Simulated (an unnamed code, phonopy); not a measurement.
## RbBr: B_T against temperature, fitted and tested on a withheld row

The database entry behind the starting cell differs from later determinations by our own check (about 0.5 % short), so it need not match the best structure at ambient conditions.

System: RbBr, 1 Rb and 1 Br in the cell, space group Fm-3m. Cell as run: a = 4.715, b = 4.715, c = 4.715 Å, angles 60.0, 60.0, 60.0°, 2 atoms. From the study “Quasi-harmonic thermodynamics of RbBr (Fm-3m)”.

Method: DFT LDA, scalar-relativistic, plane waves, PAW (unnamed code).

Phonopy-qha, vinet fit of F(V) at each temperature.

Computed values, one withheld:

| temperature (K) | B_T (GPa) |
| --- | --- |
| 75 | 17.56 |
| 100 | 17.30 |
| 125 | 17.04 |
| 150 | 16.77 |
| 175 | 16.49 |
| 200 | 16.21 |
| 225 | 15.93 |
| 250 | 15.65 |
| 275 | 15.36 |
| 300 | ? |
| 325 | 14.77 |
| 350 | 14.47 |
| 375 | 14.17 |
| 400 | 13.87 |
| 425 | 13.56 |
| 450 | 13.24 |
| 475 | 12.93 |

**Question.** Fit the rows given and predict the B_T at temperature = 300 K.

**Law.** Once most modes are excited, both the growth of the volume and the vibrations' own part of the curvature go almost in proportion to T, so B_T is close to a straight line. Only rows from 300 K up are used. In symbols, B_T = c0 + c1 τ, τ = T/100 K, with B_T in GPa.

**Fit.** Least squares on 7 rows: the means are 4 for τ and 13.8586 for the value; the sums about the means are Sxx = 1.75 and Sxy = -2.1475. So c1 = Sxy/Sxx = -1.2271 and c0 = 13.8586 − c1 × 4 = 18.7671.

| temperature (K) | τ | computed | fit | computed − fit |
| --- | --- | --- | --- | --- |
| 325 | 3.25 | 14.77 | 14.779 | -0.009 |
| 350 | 3.5 | 14.47 | 14.472 | -0.002 |
| 375 | 3.75 | 14.17 | 14.165 | 0.005 |
| 400 | 4 | 13.87 | 13.859 | 0.011 |
| 425 | 4.25 | 13.56 | 13.552 | 0.008 |
| 450 | 4.5 | 13.24 | 13.245 | -0.005 |
| 475 | 4.75 | 12.93 | 12.938 | -0.008 |

The modulus falls by 1.23 GPa for each 100 K, 8.1 % of its value at 300 K.

**Prediction.** At temperature = 300 K, τ = 3, so the law predicts 15.086 GPa. The computed value is 15.07 GPa, 0.016 below the prediction (0.1 % of it). The row lies beyond the fitted rows, so this is an extrapolation. The miss is 2.1 times the rms residual of the fit, 0.008.

Wall times in the study that this comes from, which may hold more runs than are used here (unnamed code, RbBr, 2 atoms), all on 4 threads of Arm Neoverse V1, shared host:

| run | level | k-mesh | cutoff | q-mesh | wall time |
| --- | --- | --- | --- | --- | --- |
| SCF | LDA | 4×4×4 | 420 eV | – | 1.2 s |
| cell relaxation | LDA | 6×6×6 | 420 eV | – | 2.9 s |
| cell relaxation | LDA | 8×8×8 | 420 eV | – | 2.9 s |
| DFPT phonons and thermal expansion | LDA | 8×8×8 | 487.2 eV | 1×1×1 | 62 s |
| DFPT phonons and thermal expansion | LDA | 8×8×8 | 487.2 eV | 4×4×4 | 15 min |
| cell relaxation | PBE | 8×8×8 | 420 eV | – | 4.5 s |
| DFPT phonons and thermal expansion | PBE | 8×8×8 | 487.2 eV | 4×4×4 | 25 min |

[Hosts, paths, dates, database ids (printed as entryN), source tags and the programs' standing remarks are cut or masked in the printed files.]

[A step with changed settings may run another functional than the one named; its input shows which.]

[Pressures of single members of a volume series are the stress at the run's cutoff; with an incomplete basis they can lie off −dE/dV of the same runs, and they are not shown converged.]
